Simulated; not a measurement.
# Charge state +2 of V_O (site 2) in ZrO2 (P2_1/c), part 2 of 2

How does the lattice of ZrO2 (P2_1/c) respond to V_O (site 2) at charge +2, and which states lie at the filling edge? The model is a cell of 96 host atoms with 1 O taken out.

Plane-wave PAW DFT, r2SCAN and PBEsol; relaxation and single points of a defect supercell at fixed charge in a uniform background.

So far: The structure; Relaxing the atoms, r2SCAN.

### Step 3. Single point on the relaxed structure

Level of this step: plane-wave PAW DFT, r2SCAN; single point of a charged defect supercell on the structure relaxed with r2SCAN; PAW set soft_1.

Defect states can disperse in a cell of this size, so the energy is taken again at a 2×2×2 shifted mesh, on the relaxed structure. This run also reports how far each state near the gap is spread.

The sampling is now a 2×2×2 shifted mesh.

qp2.point/input.yaml

```yaml
crystal:
  checkpoint: "../qp2.relax.run"
  host: checkpoint
total_charge: 2
basis:
  ecutwfc: 500
  xc_grid: 2
hamiltonian:
  xc: r2scan
  pseudopotentials: { kind: paw, paw: { folder: soft_1 } }
kpoints:
  mp_grid: { grid: [2, 2, 2], shift: [0.5, 0.5, 0.5] }
scf:
  occupations: { method: fermi_dirac, width: 0.01 }
  max_iter: 100
output:
  forces: true
  eigenvalues: true
  charged_corrections:
    epsilon: [[5.41, 0.0, 0.17], [0.0, 5.46, 0.0], [0.17, 0.0, 5.06]]
    static_epsilon: [[24.57, 0.0, 1.56], [0.0, 22.75, 0.0], [1.56, 0.0, 17.9]]
    defect_position: [0.724802, 0.371314, 0.488953]
  eigenstates: { localisation: true }
  populations: true
  band_densities: [{ bands: [v1, v1] }, { bands: [c1, c1] }]
  write_density: true
  write_potential: true
  volumetric_format: npy
checkpoint:
  read: "../qp2.relax.run"
  write: "../qp2.point.run"
  compress: false
  write_wavefunctions: false
  write_every: 100000
```

Run with:

```console
$ dft run input.yaml --threads 8 --pin off --max-ram 15073MiB --backend cpu --events-out ev --progress --plain --runs-dir out
```

Numbers of over 12 decimals in the logs are rounded to 6 here.

Output:

```text
[...]
crystal.checkpoint: the structure is that of <dir>, a `relax` run, at its step 5: its result, under r2scan at a charge of 2 e; 95 atoms read, 0 with a starting moment; crystal.structure_sha256 for this input is
[...]
Crystal: 95 atoms, lattice volume = 1132.759 Å³
Basis set: ecut = 500 eV, 28759 PW (Γ), exchange–correlation on 160×160×160 points (8 copies of the dense FFT grid, shifted against one another)
Bands: 475, of which v1, the nominal top of the filled ones, is band 380 counted from 1 (379 counted from 0)
Symmetry: 1 space group operations
[...]
k-points: 4 of 8 (time reversal used)
[...]
Stability of the state it starts from, as read at its close in the unpolarized treatment: not read negative (Ritz values of 1 − χ₀K, real part plus size of imaginary part, from 0.94 to 1.2, by its mixing steps under no symmetry)
[...]
SCF iter   4: F=-170277.464943 eV  HF=-170277.464943 eV  |F-HF|=9.34e-9  |Δ(HF+E_count)|=   1.19e-8  Δρ=1.85e-6  dr2=2.54e-8  dr2_τ=2.78e-9  ethr=1.32e-11  ⟨swp⟩=9.2  Hψ=12290  notcnv=0
SCF 1 converged in 4 iterations: F = -170277.464943 eV  dr2 = 2.54e-8
[...]
SCF converged after 4 iterations
Free energy (F): -170277.464943 eV
[...]
Internal energy: -170277.464943 eV  (E = F + TS)
E sigma→0 (E₀):  -170277.464943 eV
Fermi energy:    11.706033 eV
[...]
--- Forces (eV/Å), atoms counted from 1 ---
  atom   1  Zr    -0.00205554    -0.00179995    -0.00774032
  atom   2  Zr    -0.00625644     0.00696616    -0.00403421
  [... 46 atoms left out ...]
  atom  49  Zr     0.00484614    -0.00077194     0.00115534
  [... 1 atom left out ...]
  atom  51  Zr     0.00727408    -0.00511898     0.00153018
  [... 4 atoms left out ...]
  atom  56  O      0.00001770     0.00329584     0.00438078
  [... 4 atoms left out ...]
  atom  61  Zr     0.00263177    -0.00126484     0.01295347
  [... 4 atoms left out ...]
  atom  66  O     -0.00363094     0.01260570     0.00876843
  atom  67  O     -0.00353046    -0.00228064     0.00342522
  [... 3 atoms left out ...]
  atom  71  O     -0.00166635    -0.00942978    -0.00380520
  [... 4 atoms left out ...]
  atom  76  O     -0.00234329     0.00338097     0.00221025
  [... 10 atoms left out ...]
  atom  87  Zr     0.00039281     0.00127932     0.00090283
  [... 2 atoms left out ...]
  atom  90  O     -0.00837750    -0.00901187    -0.00112845
  [... 5 atoms left out ...]
  max |Σ_I F_I| component: 9.99e-4 eV/Å
[...]
F Makov-Payne    = n/a  (the rows are of the electrons' constant alone; dft place-levels tells what screens the charge)
[...]
--- Band table (eV) ---
[...]
[... further k-points left out ...]
--- Löwdin populations: 95 sites ---
  site symbol       q [e]
     0     Zr     10.4222
     1     Zr     10.4342
  [... 46 atoms left out ...]
    48     Zr     10.4557
  [... 1 atom left out ...]
    50     Zr     10.4680
  [... 4 atoms left out ...]
    55      O      6.7859
  [... 4 atoms left out ...]
    60     Zr     10.4599
  [... 4 atoms left out ...]
    65      O      6.7830
    66      O      6.7761
  [... 3 atoms left out ...]
    70      O      6.7281
  [... 4 atoms left out ...]
    75      O      6.7014
  [... 10 atoms left out ...]
    86     Zr     10.4658
  [... 2 atoms left out ...]
    89      O      6.7638
  [... 5 atoms left out ...]
  spilling = 0.004112 (of n_electrons = 760.000000)
--- Band densities, each state counted as filled ---
  window                                       electrons  max residual (eV)  cut levels
  bands: [v1, v1]                               2.000000            7.6e-10           0
  bands: [c1, c1]                               2.000000             3.9e-5           0
```

Elapsed: 2 min, on 8 threads of Arm Neoverse V2, shared host; peak memory 11 GiB; 16 min of CPU time.

Reading the cycles: dr2 is the Hartree energy of the density residual (eV), the measure of convergence; HF is the Harris–Foulkes estimate of the energy, which meets the free energy F at convergence.

Under r2SCAN at a 2×2×2 shifted mesh the largest force component on this structure is 0.02 eV/Å.

From eigenstates.tsv, first k-point; energies on the run's zero. The participation number counts the atoms that a state is spread over, of 95; bands count from 0.

```csv
spin,band,energy (eV),occupation,participation,largest share on,share
both,374,9.503,2.00,43.7,O65,0.06
both,375,9.537,2.00,46.9,O58,0.04
both,376,9.609,2.00,56.8,O35,0.04
both,377,9.646,2.00,42.8,O58,0.04
both,378,9.806,2.00,22.1,O59,0.08
both,379,9.853,2.00,23.8,O47,0.06
both,380,13.567,0.00,12.0,Zr49,0.17
both,381,14.238,0.00,60.9,Zr85,0.03
both,382,14.342,0.00,55.5,Zr50,0.04
both,383,14.444,0.00,48.7,Zr40,0.07
both,384,14.533,0.00,53.9,Zr40,0.05
```

Under r2SCAN at the first k-point of a 2×2×2 shifted mesh, the highest filled state is spread over 24 of 95 atoms, and the lowest empty one, 3.71 eV above it, is spread over 12 of 95 atoms.

Valence electrons by atom (Löwdin), nearest atoms first, with the excess over far atoms of the same element, which can also hold differences between inequivalent host sites (the log counts sites from 0):

```csv
atom,distance from the centre (Å),electrons,excess
O66,2.25,6.783,0.064
O71,2.29,6.728,0.009
Zr51,2.35,10.468,0.042
Zr49,2.37,10.456,0.030
Zr87,2.43,10.466,0.040
Zr61,2.44,10.460,0.034
O56,2.51,6.786,0.067
O67,2.55,6.776,0.057
```

Smooth density of the highest filled band in the ac plane at fractional y = 0.371, through the centre, with atoms of O within 0.45 Å of it.

Ten steps, logarithmic in the rise over the least value, from '_' (0.00 Å⁻³) to '@' (0.10 Å⁻³), each cell a mean:
```
__________::--::..____....::::..________::--::____________
________________________....______________....____________
..__________________..::----::::..____________________....
--..________________..::--**%%**--..__________________..==
==..__________..______..++@@@@##==..________________..--++
::________..::--..____::++##**==::______::::::______..::::
__________::--::..____..::--::..______..----::____________
__________....__________________________......____________
______________________..::::::::..________________________
..____________________..::++##++--..__________________::::
..____________..________==%%@@**--..________________::====
..________..::--::____..==****==::..________________::--::
__________::::::..______..::::..__________________________
__________..______________________________________________
______________________..::::::....__________________......
--::__________________..::++##++--..________________....--
++::____________________==%%@@**--..____....__________--**
::..______..::--::____..==****==::____..----::..______::--
__________::----..______..::::..________..--::____________
________________________....______________________________
____________________..::::::::::..______________________..
--..__________________..::**##++--..__________________::==
==::__________..______..++%%@@**--..____....________..==++
::..______..::--::____::==****==::______----..______..::--
```
Columns run along a (10.3 Å), rows up along c (10.7 Å). Atoms in or near the plane, at fractional coordinates: O at (0.23, 0.24), O at (0.22, 0.49), O at (0.47, 0.33), O at (0.47, 0.08), O at (0.22, 0.74), O at (0.23, 0.99), O at (0.47, 0.83), O at (0.47, 0.58), O at (0.72, 0.25), O at (0.97, 0.32), O at (0.73, 0.73), O at (0.72, 0.99), O at (0.97, 0.83).

Smooth density of the lowest empty band in the ac plane at fractional y = 0.371, through the centre, with atoms of O within 0.45 Å of it.

Ten steps, logarithmic in the rise over the least value, from '0' (0.00 Å⁻³) to '9' (0.11 Å⁻³), each cell a mean:
```
00000000000000000000220000000
00000000000000000000110000000
00000000000000000000111000001
10000000000000000001222100023
00000000000000000002343100011
00000111000000000001464001100
00000220000000000002674223310
01100000001110000002553113430
23210000001110000012344422441
44320000000002311356777753662
33210000000024413578888853771
11100011000022114689999863430
00000011000011025789999975100
00000000000012025789999975100
00000000000024314688888752000
00000000000025512466554211111
00000001001111100112675221000
00000023200121000014885100000
00000123100110000011676321000
00000000000000000002565431000
00000000001000000002344321000
00000000000000000001111100000
00000000000000000000011000000
00000000000000000000132000000
```
Columns run along a (10.3 Å), rows up along c (10.7 Å). Atoms in or near the plane, at fractional coordinates: O at (0.23, 0.24), O at (0.22, 0.49), O at (0.47, 0.33), O at (0.47, 0.08), O at (0.22, 0.74), O at (0.23, 0.99), O at (0.47, 0.83), O at (0.47, 0.58), O at (0.72, 0.25), O at (0.97, 0.32), O at (0.73, 0.73), O at (0.72, 0.99), O at (0.97, 0.83).

Electrostatic potential energy in the ac plane at fractional y = 0.371, through the centre, with atoms of O within 0.45 Å of it. With pseudopotentials it is smooth inside the atoms' cores, unlike the true potential.

Values in eV, 13 rows by 16 columns, each cell a mean:
```
 16  16   9 -15  -3   9   9  13  16  16   8 -15  -2   9   9  14
  7  14  13  13  11   6   5  -3   8  14  13  13  11   6   6  -5
  8  15  12  -3   2  12   7 -12   7  14  13   3   5  12   8  -8
 15  15   6 -22  -7  10   9  13  16  16   7 -23 -11  10   9  13
 15  14  13  10  10   2   3   6  13  15  14   7  10   6   5   8
 14  14  13   6   7   9   6 -15   4  15  13  13  12  11  -3 -11
 16  15   6 -23 -12  11  11  12  16  15  13  13  13  12  11  12
 14  15  12   4   9   5   6  10  14  14  13  12  11   8   8  11
  1  14  13  11  10   8   5 -17   2  14  13   8   9  10   6 -17
 13  15   9 -19 -12  12  11   6  14  15   7 -22 -12  12  11   4
 16  15  11  -5   3   4   5  12  15  15  12   1   7   5   5  12
  9  14  13  13  10   4   4  -9   6  14  13  13  10   5   4  -7
 14  15  11 -12  -7  12  10   0  12  15  11 -12  -6  12  11   3
```
Columns run along a (10.3 Å; values clipped at the 3rd and 97th percentile), rows up along c (10.7 Å). Atoms in or near the plane, at fractional coordinates: O at (0.23, 0.24), O at (0.22, 0.49), O at (0.47, 0.33), O at (0.47, 0.08), O at (0.22, 0.74), O at (0.23, 0.99), O at (0.47, 0.83), O at (0.47, 0.58), O at (0.72, 0.25), O at (0.97, 0.32), O at (0.73, 0.73), O at (0.72, 0.99), O at (0.97, 0.83).

### Step 4. Single point, PBEsol

PBEsol on the same structure is run to see how far the result rests on the functional, though not on the errors that semilocal functionals share; the sampling changes too, to one point at (¼, ¼, ¼), so differences hold both changes. This run also reports how far each state near the gap is spread.

The sampling is now one point at (¼, ¼, ¼).

qp2.pbesol/input.yaml, as its differences from qp2.point/input.yaml of step 3:

```diff
@@ -5,9 +5,9 @@
 basis:
-  ecutwfc: 500
+  ecutwfc: 420
   xc_grid: 2
 hamiltonian:
-  xc: r2scan
-  pseudopotentials: { kind: paw, paw: { folder: soft_1 } }
+  xc: pbesol
+  pseudopotentials: { kind: paw, paw: { folder: soft_1 }, xc_functional: pbe }
 kpoints:
-  mp_grid: { grid: [2, 2, 2], shift: [0.5, 0.5, 0.5] }
+  mp_grid: { grid: [1, 1, 1], shift: [0.25, 0.25, 0.25] }
 scf:
@@ -28,5 +28,5 @@
   volumetric_format: npy
+  elf: true
 checkpoint:
-  read: "../qp2.relax.run"
-  write: "../qp2.point.run"
+  write: "../qp2.pbesol.run"
   compress: false
```

Output:

```text
[...]
Crystal: 95 atoms, lattice volume = 1132.759 Å³
Basis set: ecut = 420 eV, 22157 PW (Γ), exchange–correlation on 144×144×144 points (8 copies of the dense FFT grid, shifted against one another)
Bands: 475, of which v1, the nominal top of the filled ones, is band 380 counted from 1 (379 counted from 0)
Symmetry: 1 space group operations
[...]
k-points: 1
[...]
SCF iter   1: F=—  HF=-167651.765778 eV  |F-HF|=—  |Δ(HF+E_count)|=         —  Δρ=5.35e-2  dr2=3.12e1  ethr=3.10e-3  ⟨swp⟩=5.0  Hψ=1730  notcnv=0  defer=74
[...]
SCF iter  12: F=-167646.588720 eV  HF=-167646.588720 eV  |F-HF|=4.45e-8  |Δ(HF+E_count)|=   6.88e-8  Δρ=2.57e-6  dr2=6.33e-8  ethr=1.32e-11  ⟨swp⟩=19.0  Hψ=3644  notcnv=0
SCF 1 converged in 12 iterations: F = -167646.588720 eV  dr2 = 6.33e-8
[...]
SCF converged after 12 iterations
Free energy (F): -167646.588720 eV
[...]
atom  90  O     -0.04247415     0.01156228    -0.00044129
[...]
max |Σ_I F_I| component: 3.03e-5 eV/Å
[...]
--- Band table (eV) ---
[...]
--- Löwdin populations: 95 sites ---
  site symbol       q [e]
     0     Zr     10.5486
     1     Zr     10.5593
[...]
48     Zr     10.5781
  [... 1 atom left out ...]
    50     Zr     10.5891
[...]
55      O      6.7213
[...]
60     Zr     10.5821
[...]
65      O      6.7182
    66      O      6.7113
[...]
70      O      6.6646
  [... 4 atoms left out ...]
    75      O      6.6386
  [... 10 atoms left out ...]
    86     Zr     10.5857
  [... 2 atoms left out ...]
    89      O      6.6992
  [... 5 atoms left out ...]
  spilling = 0.004121 (of n_electrons = 760.000000)
--- Band densities, each state counted as filled ---
  window                                       electrons  max residual (eV)  cut levels
  bands: [v1, v1]                               2.000000             2.4e-9           0
  bands: [c1, c1]                               2.000000             3.9e-4           0
[key lines of the parts left out:]
Fermi energy:    11.674540 eV
```

Wall time 29 s (8 threads); peak memory 2.8 GiB.

Under PBEsol at one point at (¼, ¼, ¼) the largest force component on this structure is 0.09 eV/Å.

Under PBEsol at one point at (¼, ¼, ¼), the highest filled state is spread over 25 of 95 atoms, and the lowest empty one, 3.27 eV above it, is spread over 13 of 95 atoms.

Smooth density of the highest filled band in the ac plane at fractional y = 0.371, through the centre, with atoms of O within 0.45 Å of it.

Ten steps, logarithmic in the rise over the least value, from '_' (0.00 Å⁻³) to '@' (0.11 Å⁻³), each cell a mean:
```
__________..::--::____..::::::..________..--::..__________
______________..________....______________....____________
____________________..::--::......____________________..__
--..________________..::::**%%**--..__________________..==
==..__________________..++@@@@##==..__________________--++
..________..--::..____::++##**==::____..----..________::::
__________::==--..____..::--::..______..==++--..__________
__________......________________________......____________
______________________..::----::..________________________
______________________..--**##**--..________________..::::
..______________________==%%@@**==..________________--++==
..________::::--..____..==****==::..______________..::--::
__________::::::..____..::::::..__________________________
________________________..________________________________
______________________..::::....____________________....__
--::__________________..::++##++::..________________....--
++::____________________==%%@@**--..____....__________--**
::..______::----..____..==****==::____..--==::..______::--
__________::----::______..::::..______..::--::..__________
____________....__________________________________________
..__________________..::::----::..____________________....
--..________________....::**##++--..__________________::++
==::__________________..++%%@@**--..________________..==++
::________::--::..____::==****==::____..::::..______..::--
```
Columns run along a (10.3 Å), rows up along c (10.7 Å). Atoms in or near the plane, at fractional coordinates: O at (0.23, 0.24), O at (0.22, 0.49), O at (0.47, 0.33), O at (0.47, 0.08), O at (0.22, 0.74), O at (0.23, 0.99), O at (0.47, 0.83), O at (0.47, 0.58), O at (0.72, 0.25), O at (0.97, 0.32), O at (0.73, 0.73), O at (0.72, 0.99), O at (0.97, 0.83).

From the caveats of place-levels on the r2SCAN run of this state at a 2×2×2 shifted mesh, each cut to its opening words:

- charge +2: it parts from the run at its places by a charge that spreads by about 2.1 Å along one vector (1.8 Å or more is wide), by its potential at epsilon [[5.41, 0, [...]
- charge +2: its alignment with the host at atomic sites is doubtful: the mean over the far sites moves by +0.0504 eV from their farther parts to their nearer, more than [...]

### Step 5. Results

| Item | Value |
| --- | --- |
| charge | +2 |
| total moment | none, the run has no spin polarisation |
| energy gained in the first finished relaxation of this state as set up | 4.83 eV, from the randomly displaced start |
| largest displacement from the ideal sites (r2SCAN) | 0.35 Å |
| atoms nearest to the centre (r2SCAN) | O 2.25, O 2.29, Zr 2.35, Zr 2.37, Zr 2.43, Zr 2.44 Å |
| highest filled state at the first k-point (r2SCAN, 2×2×2 shifted mesh) | spread over 24 of 95 atoms |
| lowest empty state at the first k-point (r2SCAN, 2×2×2 shifted mesh) | 3.71 eV above it, spread over 12 of 95 atoms |
| highest filled state at the first k-point (PBEsol, one point at (¼, ¼, ¼)) | spread over 25 of 95 atoms |
| lowest empty state at the first k-point (PBEsol, one point at (¼, ¼, ¼)) | 3.27 eV above it, spread over 13 of 95 atoms |

What this shows: At charge +2 the cell relaxes by 4.83 eV from its start (a figure that depends in part on that start) in its first finished relaxation; after the last one (r2SCAN) atoms stand up to 0.35 Å from the ideal sites; at the first k-point (r2SCAN, 2×2×2 shifted mesh) the highest filled state is spread over 24 of 95 atoms and the lowest empty one lies 3.71 eV above it. place-levels (r2SCAN) holds charge +2 at 0 μB, and puts (+2/+1) at 2.54 eV above the valence top, with a gap of 4.16 eV. The energy fell by 4.835 eV from the randomly displaced start; against the sites as typed, O66 ends farthest off, by 0.35 Å, once the mean shift is taken out. Against a neutral run at the same places, place-levels reads the difference in charge as wide (2.12 Å where it is widest against the cell, wide from 1.81 Å); the carrier so read can be that of either run. Keep in mind (r2SCAN results): r2SCAN makes the gap too small and tends to spread out bound carriers.

[Logs are printed without paths, hosts, clocks, repeated set-up lines and the standing remarks that a program may print on its own settings, such as how far it seeks lower states.]

[Hosts, paths, dates, database ids (printed as entryN), source tags and the programs' standing remarks are cut or masked in the printed files.]

[A defect's name tells the site on which it was built; relaxed atoms can leave that site.]

[For some hosts the program warned that the k-mesh of the response run may be too coarse for force constants and the static dielectric constant; such warnings are not shown here.]
